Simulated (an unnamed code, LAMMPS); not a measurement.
# Glassy 79TiO2-21SiO2 (mol %) (99 atoms): from LDA to hybrid functionals

Wanted: a ladder of functionals for glassy 79TiO2-21SiO2 (mol %) (99 atoms) at one geometry.

Program: the unnamed code. Level of theory: Kohn-Sham DFT, PBE, PAW (set soft_2), plane waves. Results are calculated unless marked as measured.

Report form: the programs' logs are mostly left out.

## Step 1: Starting point

The cell holds 99 atoms: 26 Ti, 7 Si and 66 O. Its edges and angles: a = 11.376 Å, b = 11.376 Å, c = 11.376 Å, α = 90.0°, β = 90.0°, γ = 90.0°. 99 atoms (26 Ti, 7 Si, 66 O) placed at random at 3.23 g/cm³, melted at 4000 K for 10 ps at fixed volume with the Morse and Coulomb pair potential with partial charges (Pedone, Malavasi, Menziani, Cormack and Segre, J. Phys. Chem. B 110, 11780 (2006)). Quenched from 4000 K to 300 K at 50 K/ps and fixed volume, held 10 ps at zero pressure.

Before any run, some limits are plain. The quench rate of 50 K/ps is many orders above laboratory rates, so the cell is likely richer in defects and strain than a real sample. The network of bonds at the start is that of the classical potential that made the cell, and needn't be the one that DFT or experiment would give. Sampling is at Γ alone, for a cell whose shortest periodic width is 11 Å.

## Step 2: Making the structure

A classical potential supplies the starting structure, since it reaches far longer times than DFT.

This step: classical MD, Morse and Coulomb pair potential with partial charges (Pedone, Malavasi, Menziani, Cormack and Segre, J. Phys. Chem. B 110, 11780 (2006)) (LAMMPS 22 Jul 2025 - Update 4).

in.lmp

```
# melt-quench of Ti26Si7O66
units metal
atom_style charge
boundary p p p
region box block 0 10.8727 0 10.8727 0 10.8727
create_box 3 box
mass 1 47.8670   # Ti
mass 2 28.0850   # Si
mass 3 15.9990   # O
create_atoms 1 random 26 464543 NULL overlap 1.5 maxtry 2000
create_atoms 2 random 7 464550 NULL overlap 1.5 maxtry 2000
create_atoms 3 random 66 464557 NULL overlap 1.5 maxtry 2000
pair_style hybrid/overlay pedone 5.5 coul/long 8.0
pair_coeff * * coul/long
pair_coeff 1 3 pedone 0.024235 2.254703 2.708943 1   # Ti-O
pair_coeff 2 3 pedone 0.340554 2.006700 2.100000 1   # Si-O
pair_coeff 3 3 pedone 0.042395 1.379316 3.618701 22   # O-O
set type 1 charge 2.4
set type 2 charge 2.4
set type 3 charge -1.2
kspace_style pppm 1.0e-4
neigh_modify delay 0 every 1 check yes
thermo_style custom step time temp pe press density
thermo_modify norm yes
timestep 0.002
thermo 100
min_style cg
minimize 1e-4 1e-4 200 2000
reset_timestep 0
velocity all create 4000 464544 mom yes dist gaussian
fix lim all nve/limit 0.05
fix lan all langevin 4000 4000 0.2 464545 zero yes
thermo 500
run 1000 post no
# [... 7 lines left out ...]
fix md all nvt temp 4000 300 0.2
run 37000 post no
unfix md
thermo 1666
fix md all npt temp 300 300 0.2 iso 0 0 2
run 5000 post no
unfix md
write_dump all custom glass.dump id type xs ys zs modify sort id
```

Command:

```
$ lmp -in in.lmp -log none -nocite
```

## Step 3: Plane-wave single point

The first run fixes the reference, at a cutoff of 420 eV.

input.yaml

```yaml
crystal:
  lattice:
    - [11.37601, 0.0, 0.0]
    - [0.0, 11.37601, 0.0]
    - [0.0, 0.0, 11.37601]
  atoms:
    - { symbol: Ti, position: [0.39256, 0.53901, 0.46636] }
    - { symbol: Ti, position: [0.708, 0.31242, 0.81023] }
    - { symbol: Ti, position: [0.35017, 0.02637, 0.60685] }
    - { symbol: Ti, position: [0.18694, 0.34111, 0.35958] }
    - { symbol: Ti, position: [0.098, 0.60552, 0.33762] }
    - { symbol: Ti, position: [0.51635, 0.27069, 0.49532] }
    - { symbol: Ti, position: [0.29457, 0.81431, 0.38932] }
    - { symbol: Ti, position: [0.47698, 0.94698, 0.88133] }
    - { symbol: Ti, position: [0.71454, 0.95506, 0.46861] }
    - { symbol: Ti, position: [0.96, 0.84808, 0.3674] }
    - { symbol: Ti, position: [0.02811, 0.48921, 0.99425] }
    - { symbol: Ti, position: [0.99739, 0.14658, 0.30375] }
    - { symbol: Ti, position: [0.10001, 0.35709, 0.64899] }
    - { symbol: Ti, position: [0.50287, 0.6288, 0.09506] }
    - { symbol: Ti, position: [0.22017, 0.2509, 0.03812] }
    - { symbol: Ti, position: [0.80886, 0.58434, 0.31823] }
    - { symbol: Ti, position: [0.44971, 0.3486, 0.20334] }
    - { symbol: Ti, position: [0.83664, 0.32541, 0.48464] }
    - { symbol: Ti, position: [0.22399, 0.60503, 0.78428] }
    - { symbol: Ti, position: [0.82814, 0.6845, 0.0376] }
    - { symbol: Ti, position: [0.6442, 0.11695, 0.22173] }
    - { symbol: Ti, position: [0.82316, 0.98016, 0.00472] }
    - { symbol: Ti, position: [0.01662, 0.70672, 0.60771] }
    - { symbol: Ti, position: [0.82848, 0.29494, 0.10192] }
    - { symbol: Ti, position: [0.53943, 0.6644, 0.80313] }
    - { symbol: Ti, position: [0.2003, 0.70866, 0.06686] }
    - { symbol: Si, position: [0.48427, 0.22356, 0.93948] }
    - { symbol: Si, position: [0.09864, 0.09609, 0.73635] }
    - { symbol: Si, position: [0.63507, 0.68752, 0.52734] }
    - { symbol: Si, position: [0.82242, 0.05985, 0.72285] }
    - { symbol: Si, position: [0.46525, 0.88611, 0.14903] }
    - { symbol: Si, position: [0.84537, 0.5552, 0.7841] }
    - { symbol: Si, position: [0.1174, 0.99097, 0.99405] }
    - { symbol: O, position: [0.62388, 0.8329, 0.5123] }
    - { symbol: O, position: [0.06833, 0.61169, 0.49742] }
    - { symbol: O, position: [0.15686, 0.85526, 0.03336] }
    - { symbol: O, position: [0.50698, 0.24625, 0.08273] }
    - { symbol: O, position: [0.76202, 0.61297, 0.16959] }
    - { symbol: O, position: [0.7895, 0.0004, 0.85001] }
    - { symbol: O, position: [0.71212, 0.26378, 0.2023] }
    - { symbol: O, position: [0.36817, 0.85751, 0.25468] }
    - { symbol: O, position: [0.9455, 0.68164, 0.31717] }
    - { symbol: O, position: [0.1316, 0.0275, 0.85473] }
    - { symbol: O, position: [0.99166, 0.9907, 0.30848] }
    - { symbol: O, position: [0.10365, 0.23725, 0.74751] }
    - { symbol: O, position: [0.41322, 0.91087, 0.02111] }
    - { symbol: O, position: [0.52279, 0.62275, 0.45732] }
    - { symbol: O, position: [0.75584, 0.4542, 0.75808] }
    - { symbol: O, position: [0.80242, 0.87548, 0.36432] }
    - { symbol: O, position: [0.9026, 0.19686, 0.4187] }
    - { symbol: O, position: [0.89395, 0.63202, 0.67568] }
    - { symbol: O, position: [0.9432, 0.20976, 0.17402] }
    - { symbol: O, position: [0.68316, 0.29587, 0.51202] }
    - { symbol: O, position: [0.08869, 0.44794, 0.31099] }
    - { symbol: O, position: [0.97897, 0.0015, 0.01256] }
    - { symbol: O, position: [0.74699, 0.06258, 0.10541] }
    - { symbol: O, position: [0.12214, 0.36382, 0.00345] }
    - { symbol: O, position: [0.96791, 0.82555, 0.52676] }
    - { symbol: O, position: [0.3575, 0.68104, 0.07115] }
    - { symbol: O, position: [0.29747, 0.6642, 0.44471] }
    - { symbol: O, position: [0.95213, 0.48924, 0.84944] }
    - { symbol: O, position: [0.16917, 0.48457, 0.7098] }
    - { symbol: O, position: [0.96456, 0.06959, 0.71054] }
    - { symbol: O, position: [0.13387, 0.80954, 0.36469] }
    - { symbol: O, position: [0.55047, 0.77177, 0.14271] }
    - { symbol: O, position: [0.17036, 0.60493, 0.93931] }
    - { symbol: O, position: [0.16292, 0.6473, 0.20072] }
    - { symbol: O, position: [0.45332, 0.41021, 0.54063] }
    - { symbol: O, position: [0.13199, 0.71018, 0.71437] }
    - { symbol: O, position: [0.13433, 0.19984, 0.33066] }
    - { symbol: O, position: [0.33922, 0.91817, 0.49963] }
    - { symbol: O, position: [0.44379, 0.14774, 0.56642] }
    - { symbol: O, position: [0.80945, 0.83052, 0.03753] }
    - { symbol: O, position: [0.76074, 0.0072, 0.60694] }
    - { symbol: O, position: [0.98133, 0.64592, 0.04038] }
    - { symbol: O, position: [0.74415, 0.63803, 0.45475] }
    - { symbol: O, position: [0.61085, 0.65068, 0.66225] }
    - { symbol: O, position: [0.91228, 0.42817, 0.08512] }
    [... 15 atom lines left out ...]
    - { symbol: O, position: [0.52192, 0.0917, 0.91067] }
    - { symbol: O, position: [0.29851, 0.30628, 0.17164] }
    - { symbol: O, position: [0.76892, 0.18951, 0.73809] }
    - { symbol: O, position: [0.53449, 0.00794, 0.17631] }
    - { symbol: O, position: [0.82646, 0.4359, 0.365] }
    - { symbol: O, position: [0.4995, 0.49213, 0.17131] }
kpoints:
  mp_grid: { grid: [1, 1, 1] }
hamiltonian:
  xc: pbe
scf:
  occupations: { method: fixed }
output:
  forces: true
  stress: true
  populations: true
  dos:
    method: { smearing: { sigma: 0.08 } }
    de: 0.1
    projected: { site_lists: { O: [O], Si: [Si], Ti: [Ti] } }
  eigenvalues: true
  write_density: true
  write_potential: true
  volumetric_format: npy
```

Command:

```
$ dft run input.yaml --threads 4 --pin off --max-ram 8192MiB --backend cpu --events-out ev --progress --plain --runs-dir out
```

Elapsed: 15 s, on 4 threads of Intel Xeon 6975P-C (Granite Rapids), shared host; peak memory 2.2 GiB.

Read from the output:

- free energy: -107007.8073 eV
- free energy per atom: -1080.8869 eV/atom
- SCF cycles: 12
- pressure: 7.579 GPa
- r.m.s. force component: 1.043 eV/Å
- longest force: 4.198 eV/Å
- Fermi energy: 3.487 eV
- gap (highest filled to lowest empty level): 2.743 eV
- spilling of the projection: 0.005086

The r.m.s. force component of 1.0 eV/Å and the pressure of 7.6 GPa set the scale for the differences below.

## Step 4: Functional HSE06

HSE06 mixes in a quarter of exact exchange at short range, which counters self-interaction, at a higher cost.

This step: Kohn-Sham DFT, HSE06, PAW (set soft_2), plane waves (unnamed code).

input.yaml, as its differences from that of step 3:

```diff
@@ -10,3 +10,3 @@
 hamiltonian:
-  xc: pbe
+  xc: hse06
 scf:
@@ -22,4 +22 @@
   eigenvalues: true
-  write_density: true
-  write_potential: true
-  volumetric_format: npy
```

Run time: 5.5 min. Hardware: 4 threads; peak memory 5.7 GiB.

The program notes that the exchange threshold is loose for the stress and the SCF threshold is loose for the stress.

Forces differ from the reference by 153 meV/Å r.m.s., 15 % of their size; the pressure by -4.8 GPa and the gap by +1.6 eV. It took 5.5 min and 27 cycles; the reference's time can't be set against it, since the two runs asked for unlike analyses.

The run gave:

| Item | Value |
| --- | --- |
| free energy | -106988.4804 eV |
| free energy per atom | -1080.6917 eV/atom |
| SCF cycles | 27 |
| pressure | 2.821 GPa |
| r.m.s. force component | 1.027 eV/Å |
| longest force | 4.202 eV/Å |
| Fermi energy | 2.426 eV |
| gap (highest filled to lowest empty level) | 4.313 eV |
| spilling of the projection | 0.005579 |

Length of the force by element and coordination:

| element | coordination | atoms | mean length of the force (eV/Å) | spread | least | most |
| --- | --- | --- | --- | --- | --- | --- |
| O | all | 66 | 1.35 | 0.608 | 0.384 | 2.82 |
| O | 2 | 60 | 1.37 | 0.624 | 0.384 | 2.82 |
| O | 3 | 6 | 1.10 | 0.318 | 0.575 | 1.44 |
| Si | all | 7 | 1.82 | 0.661 | 0.785 | 2.71 |
| Ti | all | 26 | 2.18 | 0.868 | 0.579 | 4.20 |
| Ti | 4 | 20 | 2.09 | 0.907 | 0.579 | 4.20 |
| Ti | 5 | 6 | 2.47 | 0.640 | 1.45 | 3.48 |

Löwdin charges by element and coordination (they lack the spilled electrons, 0.041 e an atom on average):

```csv
element,coordination,atoms,mean charge (e),spread,least,most
O,all,66,-0.725,0.0526,-0.841,-0.609
O,2,60,-0.722,0.0538,-0.841,-0.609
O,3,6,-0.756,0.0206,-0.779,-0.732
Si,all,7,1.78,0.0231,1.75,1.81
Ti,all,26,1.52,0.0337,1.43,1.57
Ti,4,20,1.52,0.0367,1.43,1.57
Ti,5,6,1.51,0.0168,1.47,1.52
```

States in the cell by windows of 1 eV, zero at the Fermi level; the larger projections on atomic orbitals stand beside the total:

```
from (eV)  to (eV)  total   O p  Ti d   O s
      -18      -17   60.8   0.1   4.5  51.5
      -17      -16    5.6   0.0   0.4   4.9
      -16       -9    0.0   0.0   0.0   0.0
       -9       -8    2.0   1.3   0.0   0.1
       -8       -7    3.1   2.1   0.2   0.2
       -7       -6    8.9   5.9   0.7   0.7
       -6       -5    9.4   6.9   1.0   0.1
       -5       -4   57.1  41.0  10.2   0.5
       -4       -3   90.6  67.3  19.3   0.4
       -3       -2   83.5  69.9  10.2   0.6
       -2       -1   76.3  68.4   5.5   0.4
       -1        0   63.5  59.8   2.5   0.2
        0        1    1.7   1.6   0.1   0.0
        1        4    0.0   0.0   0.0   0.0
        4        5   20.6   1.4  17.9   0.3
```

The curve was stored every 0.10 eV, coarse against its broadening of 0.08 eV, so these counts are rough.

With fixed occupations the program's Fermi level is the highest filled level; weight inside the gap is the broadening of levels at its edges.

Between -26 and -18 eV lie 66 more states.

The stored curve holds about 528 of the 736 electrons; the rest, give or take the few that broadening carries across the Fermi level, lie in deeper levels below its range.

The levels nearest the highest filled one (over half full), pooled over k-points and spins:

```csv
level less the highest filled one (eV),occupation
-0.242,2
-0.197,2
-0.150,2
-0.109,2
-0.0405,2
0,2
4.31,0
4.44,0
4.59,0
4.63,0
4.73,0
4.73,0
```

## Step 5: Functional r2SCAN (500 eV)

The meta-GGA r2SCAN uses the kinetic energy density as well as the density and its gradient. Besides, the cutoff goes from 420 to 500 eV.

This step: Kohn-Sham DFT, r2SCAN, PAW (set soft_2), plane waves (unnamed code).

input.yaml, as its differences from that of step 4:

```diff
@@ -10,3 +10,3 @@
 hamiltonian:
-  xc: hse06
+  xc: r2scan
 scf:
```

It took 38 s on 4 threads; peak memory 4.7 GiB; 2.4 min of CPU time.

Forces differ from the reference by 95 meV/Å r.m.s., 9.1 % of their size; the pressure by -3.4 GPa and the gap by +0.35 eV. It took 38 s and 13 cycles; the reference's time can't be set against it, since the two runs asked for unlike analyses.

## Step 6: Functional LDA

LDA has no gradient correction and tends to overbind.

This step: Kohn-Sham DFT, LDA, PAW (set soft_2), plane waves (unnamed code).

input.yaml, as its differences from that of step 5:

```diff
@@ -10,3 +10,3 @@
 hamiltonian:
-  xc: r2scan
+  xc: lda
 scf:
```

Run time: 15 s. Hardware: 4 threads; peak memory 2.1 GiB.

Forces differ from the reference by 182 meV/Å r.m.s., 17 % of their size; the pressure by -7.6 GPa and the gap by -0.060 eV.

## Step 7: Functional PBE0

PBE0 mixes in a quarter of exact exchange at all ranges.

This step: Kohn-Sham DFT, PBE0, PAW (set soft_2), plane waves (unnamed code).

input.yaml, as its differences from that of step 6:

```diff
@@ -10,3 +10,3 @@
 hamiltonian:
-  xc: lda
+  xc: pbe0
 scf:
```

The job ended after 5.3 min (4 threads; peak memory 5.8 GiB).

Forces differ from the reference by 154 meV/Å r.m.s., 15 % of their size; the pressure by -4.8 GPa and the gap by +2.3 eV. It took 5.3 min and 24 cycles; the reference's time can't be set against it, since the two runs asked for unlike analyses.

## Step 8: Functional PBEsol

PBEsol restores the gradient expansion of exchange for slowly varying densities and usually gives shorter bonds in solids than PBE.

This step: Kohn-Sham DFT, PBEsol, PAW (set soft_2), plane waves (unnamed code).

input.yaml, as its differences from that of step 7:

```diff
@@ -10,3 +10,3 @@
 hamiltonian:
-  xc: pbe0
+  xc: pbesol
 scf:
```

The job ended after 15 s (4 threads; peak memory 2.2 GiB; 55 s of CPU time).

Forces differ from the reference by 91 meV/Å r.m.s., 8.8 % of their size; the pressure by -3.6 GPa and the gap by -0.012 eV.

## Step 9: Cost against change

Each row is set against the plane-wave reference (Kohn-Sham DFT, PBE, PAW (set soft_2), plane waves; r.m.s. force component 1.04 eV/Å). Times are for 4 threads of Intel Xeon 6975P-C (Granite Rapids), shared host. The reference's time includes grids, which some other runs skip.

```
                       run  Δ force, r.m.s. (meV/Å)  share of r.m.s. force (%)  Δ pressure (GPa)  Δ gap (eV)  cycles     time  host memory (GiB)
                 reference                        -                          -                 -           -      12     15 s                2.2
          functional HSE06                      153                       14.7             -4.76        1.57      27  5.5 min                5.7
functional r2SCAN (500 eV)                     95.0                       9.10             -3.39       0.348      13     38 s                4.7
            functional LDA                      182                       17.4             -7.61     -0.0596      13     15 s                2.1
           functional PBE0                      154                       14.8             -4.83        2.34      24  5.3 min                5.8
         functional PBEsol                     91.3                       8.75             -3.64     -0.0124      13     15 s                2.2
```

(Continued in part 2 of 2.)

[Logs are printed without paths, hosts, clocks, repeated set-up lines and the standing remarks that a program may print on its own settings, such as how far it seeks lower states.]

[Hosts, paths, dates, database ids (printed as entryN), source tags and the programs' standing remarks are cut or masked in the printed files.]
